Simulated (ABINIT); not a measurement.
# BN: electron–phonon self-energy of the band edges in ABINIT

Aim: the zero-point and thermal shift of the gap of BN in non-adiabatic Allen–Heine–Cardona theory.

Main program and level: ABINIT 10.8.3; DFT PBEsol, scalar-relativistic, plane waves, PseudoDojo norm-conserving pseudopotentials.

This is a report of a sequence of runs, with most program output left out.

The database entry behind the starting cell differs from later determinations by our own check (about 0.3 % short, minor phase), so it need not match the best structure at ambient conditions.

### Step 1. Starting point

It takes space group P6_3/mmc (No. 194, hexagonal). Conventional cell: a = 2.498 Å, b = 2.498 Å, c = 6.636 Å, α = 90.00°, β = 90.00°, γ = 120.00°. Nearest to B lie 3 N at 1.44 Å. N has 3 B at 1.44 Å nearest. Farther neighbours and most contacts between anions are not listed.

### Step 2. Ground state

The ground state, with its potential written out for the Sternheimer part of the self-energy.

Input file gs.abi:

```
# ground state
tolvrs 1.0d-16
prtden 1
prtwf 1

# basis, mesh and filling
ecut 42.0
ngkpt 10 10 2
nshiftk 1
shiftk 0.0 0.0 0.0
istwfk *1
occopt 1
nband 8
nstep 100
diemac 9.0
prtebands 0
prtgsr 0

# cell and atoms
acell 4.720989394 4.720989386 12.53965565
rprim 
    1.0 0.0 0.0
    -0.5000000008 0.8660254033 0.0
    0.0 0.0 1.0
ntypat 2
znucl 5 7
natom 4
typat 1 1 2 2
xred 
    0.33333333 0.66666667 0.25
    0.66666667 0.33333333 0.75
    0.33333333 0.66666667 0.75
    0.66666667 0.33333333 0.25
pp_dirpath "./pseudo"
pseudos "B.upf, N.upf"

prtpot 1
```

Run with:

```bash
OMP_NUM_THREADS=1 mpirun -n 8 abinit gs.abi > gs.log
```

Elapsed: 12 s, on 8 MPI ranks of Intel Xeon Platinum 8259CL at 2.50GHz (Skylake/Cascade Lake), shared host; peak memory 0.09 GiB; 96 s of CPU time.

Numbers from this step:

* free energy: -727.6094 eV
* volume per atom: 8.967 Å³
* pressure: 2.579 GPa

At 2.6 GPa the cell is away from the equilibrium volume of this level: left free, it would expand.

### Step 3. Linear response on the coarse mesh

Phonons and first-order potentials on the 5×5×2 mesh, with the field response for the long-range dipole terms.

Input file dfpt.abi:

```
ndtset 11

# common to the responses
getwfk_filepath "gso_WFK"
nqpt 1
kptopt 3
rfphon 1
rfatpol 1 4
rfdir 1 1 1
tolvrs 1.0d-08
prtpot 1
prtwf 0
prepgkk 0

# d/dk
qpt1 0.0 0.0 0.0
kptopt1 2
rfphon1 0
rfelfd1 2
iscf1 -3
tolvrs1 0.0
tolwfr1 1.0d-18
prtwf1 1
prtpot1 0

# zone centre: displacements and field
qpt2 0.0 0.0 0.0
kptopt2 2
rfelfd2 3
getddk2 1

# the other wavevectors
qpt3 0.2 0.0 0.0
qpt4 0.4 0.0 0.0
qpt5 0.2 0.2 0.0
qpt6 0.4 0.2 0.0
qpt7 0.0 0.0 0.5
qpt8 0.2 0.0 0.5
qpt9 0.4 0.0 0.5
qpt10 0.2 0.2 0.5
qpt11 0.4 0.2 0.5
getwfq_filepath3 "gso_WFK"
getwfq_filepath4 "gso_WFK"
getwfq_filepath5 "gso_WFK"
getwfq_filepath6 "gso_WFK"
getwfq_filepath7 "gso_WFK"
getwfq_filepath8 "gso_WFK"
getwfq_filepath9 "gso_WFK"
getwfq_filepath10 "gso_WFK"
getwfq_filepath11 "gso_WFK"

# basis, mesh and filling
ecut 42.0
ngkpt 10 10 2
nshiftk 1
shiftk 0.0 0.0 0.0
istwfk *1
occopt 1
nband 8
nstep 100
diemac 9.0
prtebands 0
prtgsr 0

# cell and atoms
acell 4.720989394 4.720989386 12.53965565
rprim 
    1.0 0.0 0.0
    -0.5000000008 0.8660254033 0.0
    0.0 0.0 1.0
ntypat 2
znucl 5 7
natom 4
typat 1 1 2 2
xred 
    0.33333333 0.66666667 0.25
    0.66666667 0.33333333 0.75
    0.33333333 0.66666667 0.75
    0.66666667 0.33333333 0.25
pp_dirpath "./pseudo"
pseudos "B.upf, N.upf"
```

Run with:

```bash
OMP_NUM_THREADS=1 mpirun -n 8 abinit dfpt.abi > dfpt.log
```

Wall time 32 min (8 MPI ranks); peak memory 0.13 GiB; 4.3 h of CPU time.

ε∞:

```
4.76 0.00 0.00
0.00 4.76 0.00
0.00 0.00 2.74
```

The principal values of the ε∞ are 2.74, 4.76 and 4.76.

### Step 4. Bands for the sum, k-mesh 5×5×2

The sum over wavevectors needs wavefunctions at k + q, with a few empty bands.

Input file nscf5_18.abi:

```
# bands on the mesh of the sum
iscf -2
getden_filepath "gso_DEN"
tolwfr 1.0d-16
nbdbuf 4
prtwf 1

# basis, mesh and filling
ecut 42.0
ngkpt 5 5 2
nshiftk 1
shiftk 0.0 0.0 0.0
istwfk *1
occopt 1
nband 22
nstep 100
diemac 9.0
prtebands 0
prtgsr 0

# cell and atoms
acell 4.720989394 4.720989386 12.53965565
rprim 
    1.0 0.0 0.0
    -0.5000000008 0.8660254033 0.0
    0.0 0.0 1.0
ntypat 2
znucl 5 7
natom 4
typat 1 1 2 2
xred 
    0.33333333 0.66666667 0.25
    0.66666667 0.33333333 0.75
    0.33333333 0.66666667 0.75
    0.66666667 0.33333333 0.25
pp_dirpath "./pseudo"
pseudos "B.upf, N.upf"
```

Run with:

```bash
OMP_NUM_THREADS=1 mpirun -n 8 abinit nscf5_18.abi > nscf5_18.log
```

Elapsed: 8.2 s, on 8 MPI ranks; peak memory 0.08 GiB; 64 s of CPU time.

Numbers from this step:

- gap on the mesh of this run: 4.630 eV

### Step 5. The electron–phonon self-energy, k-mesh 5×5×2, fine mesh 5×5×2

The Fan–Migdal and Debye–Waller terms at the band edges. High empty bands enter by the Sternheimer equation, and the divergence of polar coupling at the zone centre is integrated analytically.

Input file eph_q5.abi:

```
# electron-phonon self-energy
optdriver 7
eph_task 4
getddb_filepath "merged_DDB"
getdvdb_filepath "merged_DVDB"
getwfk_filepath "nscf5_18o_WFK"
getpot_filepath "gso_POT"
ddb_ngqpt 5 5 2
eph_ngqpt_fine 5 5 2
eph_stern 1
eph_intmeth 1
zcut 0.01 eV
tmesh 0.0 100.0 9
gw_qprange 0
symsigma 1
eph_frohl_ntheta 12
nfreqsp 241
freqspmax 2.4 eV
prtphdos 0
mixprec 1
boxcutmin 1.1
tolwfr 1.0d-14

# basis, mesh and filling
ecut 42.0
ngkpt 5 5 2
nshiftk 1
shiftk 0.0 0.0 0.0
istwfk *1
occopt 1
nband 18
nstep 100
diemac 9.0
prtebands 0
prtgsr 0

# cell and atoms
acell 4.720989394 4.720989386 12.53965565
rprim 
    1.0 0.0 0.0
    -0.5000000008 0.8660254033 0.0
    0.0 0.0 1.0
ntypat 2
znucl 5 7
natom 4
typat 1 1 2 2
xred 
    0.33333333 0.66666667 0.25
    0.66666667 0.33333333 0.75
    0.33333333 0.66666667 0.75
    0.66666667 0.33333333 0.25
pp_dirpath "./pseudo"
pseudos "B.upf, N.upf"
```

Input file mrgddb.in:

```
merged_DDB
merged
10
dfpto_DS2_DDB
dfpto_DS3_DDB
dfpto_DS4_DDB
dfpto_DS5_DDB
dfpto_DS6_DDB
dfpto_DS7_DDB
dfpto_DS8_DDB
dfpto_DS9_DDB
dfpto_DS10_DDB
dfpto_DS11_DDB
```

Input file mrgdv.in:

```
merged_DVDB
merged
52
dfpto_DS2_POT1
dfpto_DS2_POT3
dfpto_DS2_POT7
dfpto_DS2_POT9
dfpto_DS3_POT1
dfpto_DS3_POT2
dfpto_DS3_POT3
dfpto_DS3_POT7
dfpto_DS3_POT8
dfpto_DS3_POT9
dfpto_DS4_POT1
dfpto_DS4_POT2
dfpto_DS4_POT3
dfpto_DS4_POT7
dfpto_DS4_POT8
dfpto_DS4_POT9
dfpto_DS5_POT1
dfpto_DS5_POT3
dfpto_DS5_POT7
dfpto_DS5_POT9
dfpto_DS6_POT1
dfpto_DS6_POT2
dfpto_DS6_POT3
dfpto_DS6_POT7
dfpto_DS6_POT8
dfpto_DS6_POT9
dfpto_DS7_POT1
dfpto_DS7_POT3
dfpto_DS7_POT7
dfpto_DS7_POT9
dfpto_DS8_POT1
dfpto_DS8_POT2
dfpto_DS8_POT3
dfpto_DS8_POT7
dfpto_DS8_POT8
dfpto_DS8_POT9
dfpto_DS9_POT1
dfpto_DS9_POT2
dfpto_DS9_POT3
dfpto_DS9_POT7
dfpto_DS9_POT8
dfpto_DS9_POT9
dfpto_DS10_POT1
dfpto_DS10_POT3
dfpto_DS10_POT7
dfpto_DS10_POT9
dfpto_DS11_POT1
dfpto_DS11_POT2
dfpto_DS11_POT3
dfpto_DS11_POT7
dfpto_DS11_POT8
dfpto_DS11_POT9
```

Run with:

```bash
OMP_NUM_THREADS=1 mpirun -n 8 abinit eph_q5.abi > eph_q5.log
```

Elapsed: 18 s, on 8 MPI ranks; peak memory 0.1 GiB; 2.4 min of CPU time.

Bands 1 to 8 are filled; E_QP and Z are left blank where the level sits near a pole and the linearised equation fails. Self energy, by row:

```
T (K)   k1   k2  k3  band  E_KS (eV)  E_QP (eV)  E_QP - E_KS (eV)  Re Sigma(E_KS) (eV)  Im Sigma(E_KS) (eV)  Z  Fan-Migdal (eV)  Debye-Waller (eV)
    0  0.4  0.2   0     8      2.714          -                 -                0.195               -0.003  -           -4.695               4.89
    0  0.4  0.2   0     9      7.343          -                 -               -0.183               -0.003  -           -1.749              1.565
  300  0.4  0.2   0     8      2.714          -                 -                0.242               -0.004  -           -14.56               14.8
  300  0.4  0.2   0     9      7.343          -                 -               -0.229               -0.007  -           -4.593              4.365
  600  0.4  0.2   0     8      2.714          -                 -                0.315               -0.005  -           -27.86              28.18
  600  0.4  0.2   0     9      7.343          -                 -               -0.298               -0.015  -            -8.42              8.122
```

Non-adiabatic Allen-Heine-Cardona theory, fixed cell. The shift of the fundamental gap, on the mass shell by temperature:

```csv
temperature (K),"shift of the fundamental gap, on the mass shell (meV)"
0,-378
100,-402
200,-433
300,-471
400,-514
500,-561
600,-613
700,-667
800,-726
```

### Step 6. Self-energy, k-mesh 10×10×4, fine mesh 10×10×4

A denser mesh for the sum, with the potentials interpolated from the coarse one.

eph_q10.abi, as its differences from eph_q5.abi of step 5:

```diff
@@ -5,6 +5,6 @@
 getdvdb_filepath "merged_DVDB"
-getwfk_filepath "nscf5_18o_WFK"
+getwfk_filepath "nscf10_18o_WFK"
 getpot_filepath "gso_POT"
 ddb_ngqpt 5 5 2
-eph_ngqpt_fine 5 5 2
+eph_ngqpt_fine 10 10 4
 eph_stern 1
@@ -25,3 +25,3 @@
 ecut 42.0
-ngkpt 5 5 2
+ngkpt 10 10 4
 nshiftk 1
```

Run with:

```bash
OMP_NUM_THREADS=1 mpirun -n 8 abinit eph_q10.abi > eph_q10.log
```

Run time: 80 s. Hardware: 8 MPI ranks; peak memory 0.12 GiB.

Bands 1 to 8 are filled; E_QP and Z are left blank where the level sits near a pole and the linearised equation fails. Self energy, by row:

```csv
T (K),k1,k2,k3,band,E_KS (eV),E_QP (eV),E_QP - E_KS (eV),Re Sigma(E_KS) (eV),Im Sigma(E_KS) (eV),Z,Fan-Migdal (eV),Debye-Waller (eV)
0,0.3,0.3,0,8,2.841,2.962,0.121,0.145,-0.002,0.834,-4.983,5.128
0,0.3,0.3,0,9,7.591,-,-,-0.143,-0.1,-,-1.981,1.837
300,0.3,0.3,0,8,2.841,2.997,0.156,0.167,-0.004,0.935,-18.09,18.26
300,0.3,0.3,0,9,7.591,-,-,-0.084,-0.126,-,-6.462,6.378
600,0.3,0.3,0,8,2.841,3.037,0.196,0.208,-0.008,0.944,-34.85,35.06
600,0.3,0.3,0,9,7.591,-,-,-0.036,-0.162,-,-12.11,12.07
0,0.5,0,0,8,2.36,-,-,0.148,-0.015,-,-4.677,4.825
0,0.5,0,0,9,7.004,-,-,-0.13,-0.002,-,-1.519,1.389
300,0.5,0,0,8,2.36,2.532,0.172,0.188,-0.02,0.917,-16.98,17.17
300,0.5,0,0,9,7.004,-,-,-0.156,-0.007,-,-4.983,4.827
600,0.5,0,0,8,2.36,-,-,0.256,-0.037,-,-32.71,32.96
600,0.5,0,0,9,7.004,-,-,-0.189,-0.021,-,-9.328,9.139
0,0.4,0.2,0,8,2.714,2.859,0.145,0.197,-0.018,0.736,-4.844,5.041
0,0.4,0.2,0,9,7.343,7.2,-0.144,-0.162,-0.014,0.884,-1.796,1.634
300,0.4,0.2,0,8,2.714,-,-,0.228,-0.02,-,-17.72,17.95
300,0.4,0.2,0,9,7.343,-,-,-0.286,-0.158,-,-5.958,5.672
600,0.4,0.2,0,8,2.714,-,-,0.276,-0.029,-,-34.18,34.46
600,0.4,0.2,0,9,7.343,-,-,-0.437,-0.325,-,-11.17,10.73
```

Non-adiabatic Allen-Heine-Cardona theory, fixed cell. Shift of the fundamental gap, on the mass shell against temperature:

```csv
temperature (K),"shift of the fundamental gap, on the mass shell (meV)"
0,-275
100,-287
200,-304
300,-323
400,-345
500,-370
600,-397
700,-426
800,-456
```

On the mass shell the zero-point shift moves by +103 meV from the mesh before. The band edge has moved to another point of the mesh, so part of the change comes from another state.

### Step 7. Self-energy, k-mesh 15×15×6, fine mesh 15×15×6

eph_q15.abi, as its differences from eph_q10.abi of step 6:

```diff
@@ -5,6 +5,6 @@
 getdvdb_filepath "merged_DVDB"
-getwfk_filepath "nscf10_18o_WFK"
+getwfk_filepath "nscf15_18o_WFK"
 getpot_filepath "gso_POT"
 ddb_ngqpt 5 5 2
-eph_ngqpt_fine 10 10 4
+eph_ngqpt_fine 15 15 6
 eph_stern 1
@@ -25,3 +25,3 @@
 ecut 42.0
-ngkpt 10 10 4
+ngkpt 15 15 6
 nshiftk 1
```

Run with:

```bash
OMP_NUM_THREADS=1 mpirun -n 8 abinit eph_q15.abi > eph_q15.log
```

Wall time 3.5 min (8 MPI ranks); peak memory 0.15 GiB; 28 min of CPU time.

Bands 1 to 8 are filled; E_QP and Z are left blank where the level sits near a pole and the linearised equation fails. Self energy, by row:

| T (K) | k1 | k2 | k3 | band | E_KS (eV) | E_QP (eV) | E_QP - E_KS (eV) | Re Sigma(E_KS) (eV) | Im Sigma(E_KS) (eV) | Z | Fan-Migdal (eV) | Debye-Waller (eV) |
| --- | --- | --- | --- | --- | --- | --- | --- | --- | --- | --- | --- | --- |
| 0 | 0.3333 | 0.2667 | 0 | 8 | 2.826 | 2.939 | 0.113 | 0.148 | -0.003 | 0.765 | -4.981 | 5.129 |
| 0 | 0.3333 | 0.2667 | 0 | 9 | 7.542 | - | - | -0.11 | -0.129 | - | -1.928 | 1.818 |
| 300 | 0.3333 | 0.2667 | 0 | 8 | 2.826 | 2.958 | 0.132 | 0.168 | -0.007 | 0.786 | -19.29 | 19.45 |
| 300 | 0.3333 | 0.2667 | 0 | 9 | 7.542 | - | - | -0.105 | -0.157 | - | -6.953 | 6.848 |
| 600 | 0.3333 | 0.2667 | 0 | 8 | 2.826 | 3 | 0.175 | 0.208 | -0.015 | 0.838 | -37.25 | 37.46 |
| 600 | 0.3333 | 0.2667 | 0 | 9 | 7.542 | - | - | -0.113 | -0.201 | - | -13.13 | 13.02 |
| 0 | 0.4667 | 0.0667 | 0 | 8 | 2.409 | 2.607 | 0.198 | 0.24 | -0.087 | 0.824 | -4.626 | 4.867 |
| 0 | 0.4667 | 0.0667 | 0 | 9 | 7.052 | 6.922 | -0.129 | -0.134 | -0.003 | 0.969 | -1.557 | 1.423 |
| 300 | 0.4667 | 0.0667 | 0 | 8 | 2.409 | 2.67 | 0.262 | 0.275 | -0.093 | 0.951 | -18.18 | 18.46 |
| 300 | 0.4667 | 0.0667 | 0 | 9 | 7.052 | - | - | -0.164 | -0.015 | - | -5.529 | 5.365 |
| 600 | 0.4667 | 0.0667 | 0 | 8 | 2.409 | 2.749 | 0.34 | 0.337 | -0.111 | 1.008 | -35.2 | 35.53 |
| 600 | 0.4667 | 0.0667 | 0 | 9 | 7.052 | - | - | -0.21 | -0.03 | - | -10.41 | 10.2 |
| 0 | 0.3333 | 0.3333 | 0.5 | 7 | 2.796 | 2.905 | 0.109 | 0.144 | -0.004 | 0.758 | -4.915 | 5.06 |
| 0 | 0.3333 | 0.3333 | 0.5 | 8 | 2.796 | 2.905 | 0.109 | 0.144 | -0.004 | 0.758 | -4.915 | 5.06 |
| 0 | 0.3333 | 0.3333 | 0.5 | 9 | 7.413 | 7.276 | -0.137 | -0.15 | -0.025 | 0.915 | -1.929 | 1.779 |
| 0 | 0.3333 | 0.3333 | 0.5 | 10 | 7.413 | 7.276 | -0.137 | -0.15 | -0.025 | 0.915 | -1.929 | 1.779 |
| 300 | 0.3333 | 0.3333 | 0.5 | 7 | 2.796 | 2.899 | 0.103 | 0.162 | -0.01 | 0.633 | -19.02 | 19.18 |
| 300 | 0.3333 | 0.3333 | 0.5 | 8 | 2.796 | 2.899 | 0.103 | 0.162 | -0.01 | 0.633 | -19.02 | 19.18 |
| 300 | 0.3333 | 0.3333 | 0.5 | 9 | 7.413 | 7.284 | -0.129 | -0.192 | -0.035 | 0.673 | -6.891 | 6.699 |
| 300 | 0.3333 | 0.3333 | 0.5 | 10 | 7.413 | 7.284 | -0.129 | -0.192 | -0.035 | 0.673 | -6.891 | 6.699 |
| 600 | 0.3333 | 0.3333 | 0.5 | 7 | 2.796 | - | - | 0.197 | -0.02 | - | -36.73 | 36.93 |
| 600 | 0.3333 | 0.3333 | 0.5 | 8 | 2.796 | - | - | 0.197 | -0.02 | - | -36.73 | 36.93 |
| 600 | 0.3333 | 0.3333 | 0.5 | 9 | 7.413 | 7.285 | -0.129 | -0.251 | -0.054 | 0.512 | -12.99 | 12.73 |
| 600 | 0.3333 | 0.3333 | 0.5 | 10 | 7.413 | 7.285 | -0.129 | -0.251 | -0.054 | 0.512 | -12.99 | 12.73 |

Non-adiabatic Allen-Heine-Cardona theory, fixed cell. Shift of the fundamental gap, on the mass shell against temperature:

```
temperature (K)  shift of the fundamental gap, on the mass shell (meV)
              0                                                   -282
            100                                                   -293
            200                                                   -311
            300                                                   -332
            400                                                   -358
            500                                                   -386
            600                                                   -418
            700                                                   -452
            800                                                   -487
```

On the mass shell the zero-point shift moves by -7 meV from the mesh before. The band edge has moved to another point of the mesh, so part of the change comes from another state.

### Step 8. The electron–phonon self-energy, k-mesh 20×20×8, fine mesh 20×20×8

eph_q20.abi, as its differences from eph_q15.abi of step 7:

```diff
@@ -5,6 +5,6 @@
 getdvdb_filepath "merged_DVDB"
-getwfk_filepath "nscf15_18o_WFK"
+getwfk_filepath "nscf20_18o_WFK"
 getpot_filepath "gso_POT"
 ddb_ngqpt 5 5 2
-eph_ngqpt_fine 15 15 6
+eph_ngqpt_fine 20 20 8
 eph_stern 1
@@ -25,3 +25,3 @@
 ecut 42.0
-ngkpt 15 15 6
+ngkpt 20 20 8
 nshiftk 1
```

Run with:

```bash
OMP_NUM_THREADS=1 mpirun -n 8 abinit eph_q20.abi > eph_q20.log
```

Elapsed: 6 min, on 8 MPI ranks; peak memory 0.2 GiB; 48 min of CPU time.

Bands 1 to 8 are filled; E_QP and Z are left blank where the level sits near a pole and the linearised equation fails. Self energy, by row:

```csv
T (K),k1,k2,k3,band,E_KS (eV),E_QP (eV),E_QP - E_KS (eV),Re Sigma(E_KS) (eV),Im Sigma(E_KS) (eV),Z,Fan-Migdal (eV),Debye-Waller (eV)
0,0.3,0.3,0,8,2.841,2.949,0.109,0.143,-0.003,0.758,-4.999,5.142
0,0.3,0.3,0,9,7.591,7.492,-0.099,-0.179,-0.07,0.55,-2.027,1.848
300,0.3,0.3,0,8,2.841,2.959,0.119,0.161,-0.006,0.735,-19.88,20.04
300,0.3,0.3,0,9,7.591,-,-,-0.168,-0.081,-,-7.376,7.209
600,0.3,0.3,0,8,2.841,3.005,0.165,0.199,-0.016,0.826,-38.42,38.62
600,0.3,0.3,0,9,7.591,-,-,-0.173,-0.102,-,-13.9,13.73
0,0.5,0,0,8,2.36,-,-,0.16,-0.133,-,-4.679,4.839
0,0.5,0,0,9,7.004,6.895,-0.109,-0.126,-0.003,0.862,-1.523,1.397
300,0.5,0,0,8,2.36,-,-,0.203,-0.143,-,-18.66,18.86
300,0.5,0,0,9,7.004,-,-,-0.147,-0.016,-,-5.601,5.454
600,0.5,0,0,8,2.36,-,-,0.272,-0.167,-,-36.08,36.35
600,0.5,0,0,9,7.004,-,-,-0.181,-0.033,-,-10.57,10.39
0,0.35,0.3,0.375,8,2.797,2.906,0.109,0.147,-0.005,0.745,-4.921,5.068
0,0.35,0.3,0.375,9,7.426,7.308,-0.118,-0.166,-0.021,0.713,-1.944,1.779
300,0.35,0.3,0.375,8,2.797,2.927,0.13,0.156,-0.015,0.838,-19.58,19.74
300,0.35,0.3,0.375,9,7.426,-,-,-0.207,-0.052,-,-7.143,6.936
600,0.35,0.3,0.375,8,2.797,-,-,0.181,-0.031,-,-37.86,38.04
600,0.35,0.3,0.375,9,7.426,-,-,-0.265,-0.094,-,-13.47,13.21
```

Non-adiabatic Allen-Heine-Cardona theory, fixed cell. The shift of the fundamental gap, on the mass shell by temperature:

```csv
temperature (K),"shift of the fundamental gap, on the mass shell (meV)"
0,-269
100,-278
200,-292
300,-308
400,-329
500,-353
600,-380
700,-410
800,-441
```

On the mass shell the zero-point shift moves by +13 meV from the mesh before. The band edge has moved to another point of the mesh, so part of the change comes from another state.

For the Z of the conduction bottom, step 7 gave 0.969; this run, with k-mesh 20×20×8 and fine mesh 20×20×8, gives 0.862 (-11 %).

### Step 9. Bands for the sum, k-mesh 30×30×12

The geometry of step 4 again, with the k-mesh changed.

nscf30_18.abi, as its differences from nscf5_18.abi of step 4:

```diff
@@ -9,3 +9,3 @@
 ecut 42.0
-ngkpt 5 5 2
+ngkpt 30 30 12
 nshiftk 1
```

The mesh is denser.

Run with:

```bash
OMP_NUM_THREADS=1 mpirun -n 8 abinit nscf30_18.abi > nscf30_18.log
```

It took 3 min on 8 MPI ranks; peak memory 0.16 GiB; 24 min of CPU time.

Numbers from this step:

* gap on the mesh of this run: 4.163 eV

Against step 4 (now k-mesh 30×30×12), the gap on the mesh of this run goes from 4.63 eV to 4.16 eV.

(Part 1 of 2 ends here.)

[Launcher and loader lines and one remark on files are left out of these logs.]

[Logs are printed without paths, hosts, clocks, repeated set-up lines and the standing remarks that a program may print on its own settings, such as how far it seeks lower states.]

[Hosts, paths, dates, database ids (printed as entryN), source tags and the programs' standing remarks are cut or masked in the printed files.]
